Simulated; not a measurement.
# V_O in AcClO (P4/nmm), charge +2, part 2 of 2

How does the lattice of AcClO (P4/nmm) respond to V_O at charge +2, and which states lie at the filling edge? The model is a cell of 48 host atoms with 1 O taken out.

Plane-wave PAW DFT, PBEsol and HSE06; relaxation and single points of a defect supercell at fixed charge in a uniform background.

So far: The structure; Geometry, PBEsol.

**3. Single point on the relaxed structure**

Level of this step: plane-wave PAW DFT, PBEsol; single point of a supercell at fixed charge in a uniform background; PAW set dft+soft_1.

The relaxed structure is kept and the sampling changed to a 2×2×2 shifted mesh. This run also reports how far each state near the gap is spread.

The sampling is now a 2×2×2 shifted mesh.

qp2.semi/input.yaml reads:

```yaml
crystal:
  checkpoint: "../qp2.relax.run"
  host: checkpoint
total_charge: 2
basis:
  ecutwfc: 420
  xc_grid: 2
hamiltonian:
  xc: pbesol
  pseudopotentials:
    kind: paw
    paw: { Cl: "soft_1/Cl.paw", O: "soft_1/O.paw" }
    xc_functional: pbe
kpoints:
  mp_grid: { grid: [2, 2, 2], shift: [0.5, 0.5, 0.5] }
scf:
  occupations: { method: fixed }
  max_iter: 80
output:
  forces: true
  charged_corrections:
    epsilon: [4.22, 4.22, 4.09]
    static_epsilon: [15.22, 15.22, 10.58]
    defect_position: [0.5, 0.5, 0.5]
  eigenvalues: true
  eigenstates: { localisation: true }
  populations: true
checkpoint:
  read: "../qp2.relax.run"
  write: "../qp2.semi.run"
  compress: false
  write_wavefunctions: false
  write_every: 100000
```

Command:

```
$ dft run input.yaml --threads 4 --pin off --max-ram 17899MiB --backend cpu --events-out ev --progress --plain --runs-dir out
```

Numbers of over 12 decimals in the logs are rounded to 6 here.

What it wrote:

```text
[...]
Warning: at least one further symmetry operation maps every atom of the structure, as the run holds it, onto an atom to within 2.46e-5 (fractional), and is not used: no operation is sought that the atoms, as the run holds them, miss by more than 2.00e-5, [...]
[...]
crystal.checkpoint: the structure is that of <dir>, a `relax` run, at its step 5: its result, under pbesol at a charge of 2 e; 47 atoms read, 0 with a starting moment; crystal.structure_sha256 for this input is
Ac: projections on atomic orbitals take those of the free atom [Xe 4f14] 5d10 5f0 6s2 6p6 6d1 7s2, of charge +0.00 (hamiltonian.pseudopotentials.projection_atoms); [...]
[...]
Crystal: 47 atoms, lattice volume = 997.409 Å³
Basis set: ecut = 420 eV, 19475 PW (Γ), exchange–correlation on 128×128×216 points (8 copies of the dense FFT grid, shifted against one another)
Bands: 322, of which v1, the nominal top of the filled ones, is band 268 counted from 1 (267 counted from 0)
Symmetry: 1 space group operations
[...]
k-points: 4 of 8 (time reversal used)
[...]
Stability of the state it starts from, as read at its close in the unpolarized treatment: not read negative (Ritz values of 1 − χ₀K, real part plus size of imaginary part, from 1.2 to 2.3, by its mixing steps under no symmetry)
[...]
iter 1 solved again at ethr=2.02e-7 eV; its pass at ethr=3.10e-3 eV (dr2=1.08e-3 eV) is discarded
[...]
SCF iter   5: F=-279252.710176 eV  HF=-279252.710176 eV  |F-HF|=1.58e-8  |Δ(HF+E_count)|=   1.65e-7  Δρ=2.21e-6  dr2=4.75e-8  ethr=1.87e-11  ⟨swp⟩=20.5  Hψ=9368  notcnv=0
SCF 1 converged in 5 iterations: F = -279252.710176 eV  dr2 = 4.75e-8
[...]
SCF converged after 5 iterations
Free energy (F): -279252.710176 eV
[...]
Internal energy: -279252.710176 eV  (E = F + TS)
E sigma→0 (E₀):  -279252.710176 eV
Fermi energy:    9.617963 eV
[...]
--- Forces (eV/Å), atoms counted from 1 ---
  atom   1  Ac     0.00169619    -0.00375226     0.00239628
  atom   2  Ac    -0.00040429     0.00036369    -0.00020216
  [... 9 atoms left out ...]
  atom  12  O     -0.00293241    -0.00289314    -0.00019502
  [... 7 atoms left out ...]
  atom  20  Ac     0.00211088     0.00139925     0.00403677
  [... 3 atoms left out ...]
  atom  24  O      0.00889109    -0.00872780     0.00008397
  atom  25  Ac     0.00002357     0.00140685    -0.00498408
  [... 10 atoms left out ...]
  atom  36  O     -0.00779212     0.00755126     0.00025713
  atom  37  Ac    -0.00159458    -0.00177729    -0.00377989
  [... 1 atom left out ...]
  atom  39  Cl    -0.00149604    -0.00340234    -0.00460651
  [... 4 atoms left out ...]
  atom  44  Ac    -0.00125500    -0.00022955     0.00411947
  [... 1 atom left out ...]
  atom  46  Cl    -0.00362172    -0.00090458     0.00479600
  atom  47  O      0.00348508     0.00318947     0.00071763
  max |Σ_I F_I| component: 2.68e-5 eV/Å
[...]
F Makov-Payne    = n/a  (the rows are of the electrons' constant alone; dft place-levels tells what screens the charge)
[...]
--- Band table (eV) ---
[...]
[... further k-points left out ...]
--- Löwdin populations: 47 sites ---
  site symbol       q [e]
     0     Ac     20.3759
     1     Ac     20.4028
  [... 9 atoms left out ...]
    11      O      6.4151
  [... 7 atoms left out ...]
    19     Ac     20.4475
  [... 3 atoms left out ...]
    23      O      6.4149
    24     Ac     20.4475
  [... 10 atoms left out ...]
    35      O      6.4149
    36     Ac     20.4475
  [... 1 atom left out ...]
    38     Cl      7.0827
  [... 4 atoms left out ...]
    43     Ac     20.4475
  [... 1 atom left out ...]
    45     Cl      7.0827
    46      O      6.4151
  spilling = 0.001152 (of n_electrons = 536.000000)
```

It took 2 min on 4 threads of Arm Neoverse V1, shared host; peak memory 6.1 GiB.

The column dr2 measures how far the density is from self-consistency, as an energy; F and HF (Harris–Foulkes) agree once it is small.

Under PBEsol at a 2×2×2 shifted mesh the largest force component on this structure is 0.01 eV/Å.

From eigenstates.tsv, first k-point; energies on the run's zero. The participation number counts the atoms that a state is spread over, of 47; bands count from 0.

```csv
spin,band,energy (eV),occupation,participation,largest share on,share
both,262,9.304,2.00,12.4,O41,0.11
both,263,9.323,2.00,17.1,O41,0.09
both,264,9.419,2.00,10.8,O6,0.13
both,265,9.422,2.00,10.8,O17,0.13
both,266,9.557,2.00,12.3,O41,0.11
both,267,9.618,2.00,10.3,O17,0.12
both,268,12.227,0.00,10.9,Ac20,0.14
both,269,14.059,0.00,27.0,Ac44,0.08
both,270,14.121,0.00,19.1,Ac37,0.11
both,271,14.644,0.00,23.7,Ac44,0.08
both,272,14.702,0.00,27.4,Ac20,0.06
```

Under PBEsol at the first k-point of a 2×2×2 shifted mesh, the highest filled state is spread over 10 of 47 atoms, and the lowest empty one, 2.61 eV above it, is spread over 11 of 47 atoms.

Löwdin populations of the atoms near the centre, and their excess over far atoms of the same element, which can also hold differences between inequivalent host sites (the log counts sites from 0):

```csv
atom,distance from the centre (Å),electrons,excess
Ac37,2.63,20.447,0.051
Ac44,2.64,20.447,0.051
Ac25,2.64,20.447,0.051
Ac20,2.64,20.447,0.051
O47,2.84,6.415,0.037
O36,2.85,6.415,0.037
O24,2.85,6.415,0.037
O12,2.85,6.415,0.037
```

**4. Levels and charges at this geometry, HSE06**

Exact exchange opens the gap and lessens the self-interaction that spreads bound carriers; this run is a single point, since a relaxation would cost many times more. This run also reports how far each state near the gap is spread.

The sampling is now one point at (¼, ¼, ¼).

qp2.hyb/input.yaml reads:

```yaml
crystal:
  checkpoint: "../qp2.relax.run"
  host: checkpoint
total_charge: 2
basis:
  ecutwfc: 420
  xc_grid: 2
hamiltonian:
  xc: hse06
  pseudopotentials:
    kind: paw
    paw: { Cl: "soft_1/Cl.paw", O: "soft_1/O.paw" }
kpoints:
  mp_grid: { grid: [1, 1, 1], shift: [0.25, 0.25, 0.25] }
scf:
  occupations: { method: fixed }
  max_iter: 80
output:
  forces: true
  charged_corrections:
    epsilon: [4.22, 4.22, 4.09]
    static_epsilon: [15.22, 15.22, 10.58]
    defect_position: [0.5, 0.5, 0.5]
  eigenvalues: true
  eigenstates: { localisation: true }
  populations: true
checkpoint:
  read: "../qp2.relax.run"
  write: "../qp2.hyb.run"
  compress: false
  write_wavefunctions: false
  write_every: 100000
```

What it wrote:

```text
[...]
Warning: kpoints.mp_grid.shift: disabling space-group detection — at a shift other than 0 and half a step a hybrid functional's run that is held to the crystal's symmetry can end above its lowest state, and by default nothing tells of it, so the full k-mesh [...]
[...]
Warning: checkpoint.read: hamiltonian.xc differs: saved pbesol, current hse06; the SCF iterates under this deck's functional from the saved state
[...]
exact exchange: scf.exx.singularity resolves to wigner_seitz, which cuts the screened interaction at the faces of the exchange supercell's Wigner-Seitz cell, so that each pair interacts once, at the shortest of its separations (the periodic images that this [...]
[...]
davidson cushion auto → on  (no smearing: the cushion is to keep the highest requested band from converging to the state above it; pin scf.eigensolver.cushion to override)
Crystal: 47 atoms, lattice volume = 997.409 Å³
[...]
[... 10 atoms left out ...]
  atom  36  O     -0.03762047     0.03736287     0.00027679
  atom  37  Ac     0.00023841    -0.00204447     0.04916254
  [... 1 atom left out ...]
  atom  39  Cl    -0.01125431    -0.00124962    -0.02423386
  [... 4 atoms left out ...]
  atom  44  Ac    -0.00210939     0.00064404    -0.04896337
  [... 1 atom left out ...]
  atom  46  Cl    -0.00148508    -0.01087415     0.02459065
  atom  47  O     -0.03350213    -0.03356647     0.00072869
  max |Σ_I F_I| component: 3.79e-5 eV/Å
[...]
--- Band table (eV) ---
[...]
--- Löwdin populations: 47 sites ---
  site symbol       q [e]
     0     Ac     20.2213
     1     Ac     20.2500
  [... 9 atoms left out ...]
    11      O      6.5073
  [... 7 atoms left out ...]
    19     Ac     20.2928
  [... 3 atoms left out ...]
    23      O      6.5069
    24     Ac     20.2928
  [... 10 atoms left out ...]
    35      O      6.5069
    36     Ac     20.2928
  [... 1 atom left out ...]
    38     Cl      7.1456
  [... 4 atoms left out ...]
    43     Ac     20.2928
  [... 1 atom left out ...]
    45     Cl      7.1456
    46      O      6.5073
  spilling = 0.001291 (of n_electrons = 536.000000)
[key lines of the parts left out:]
Free energy (F): -282507.374492 eV
Fermi energy:    8.803717 eV
```

Wall time 15 min (4 threads); peak memory 7.5 GiB.

Under HSE06 at one point at (¼, ¼, ¼) the largest force component on this structure is 0.07 eV/Å.

Under HSE06 at one point at (¼, ¼, ¼), the highest filled state is spread over 10 of 47 atoms, and the lowest empty one, 3.93 eV above it, is spread over 11 of 47 atoms.

**5. Results**

| Quantity | Value |
| --- | --- |
| charge | +2 |
| total moment | none, the run has no spin polarisation |
| energy gained in the first finished relaxation of this state as set up | 2.26 eV, from the randomly displaced start |
| largest displacement from the ideal sites (PBEsol) | 0.19 Å |
| atoms nearest to the centre (PBEsol) | Ac 2.63, Ac 2.64, Ac 2.64, Ac 2.64, O 2.84, O 2.85, O 2.85, O 2.85 Å |
| highest filled state at the first k-point (PBEsol, 2×2×2 shifted mesh) | spread over 10 of 47 atoms |
| lowest empty state at the first k-point (PBEsol, 2×2×2 shifted mesh) | 2.61 eV above it, spread over 11 of 47 atoms |
| highest filled state at the first k-point (HSE06, one point at (¼, ¼, ¼)) | spread over 10 of 47 atoms |
| lowest empty state at the first k-point (HSE06, one point at (¼, ¼, ¼)) | 3.93 eV above it, spread over 11 of 47 atoms |

At charge +2 the cell relaxes by 2.26 eV from its start (a figure that depends in part on that start) in its first finished relaxation; after the last one (PBEsol) atoms stand up to 0.19 Å from the ideal sites; at the first k-point (PBEsol, 2×2×2 shifted mesh) the highest filled state is spread over 10 of 47 atoms and the lowest empty one lies 2.61 eV above it. The energy fell by 2.255 eV from the randomly displaced start; against the sites as typed, Cl15 ends farthest off, by 0.19 Å, once the mean shift is taken out. What this leaves open (PBEsol results): the images are only 8.4 Å apart; PBEsol makes the gap too small and tends to spread out bound carriers; spin–orbit coupling, which can matter with heavy atoms, is left out.

[Logs are printed without paths, hosts, clocks, repeated set-up lines and the standing remarks that a program may print on its own settings, such as how far it seeks lower states.]

[Hosts, paths, dates, database ids (printed as entryN), source tags and the programs' standing remarks are cut or masked in the printed files.]

[A defect's name tells the site on which it was built; relaxed atoms can leave that site.]

[For some hosts the program warned that the k-mesh of the response run may be too coarse for force constants and the static dielectric constant; such warnings are not shown here.]
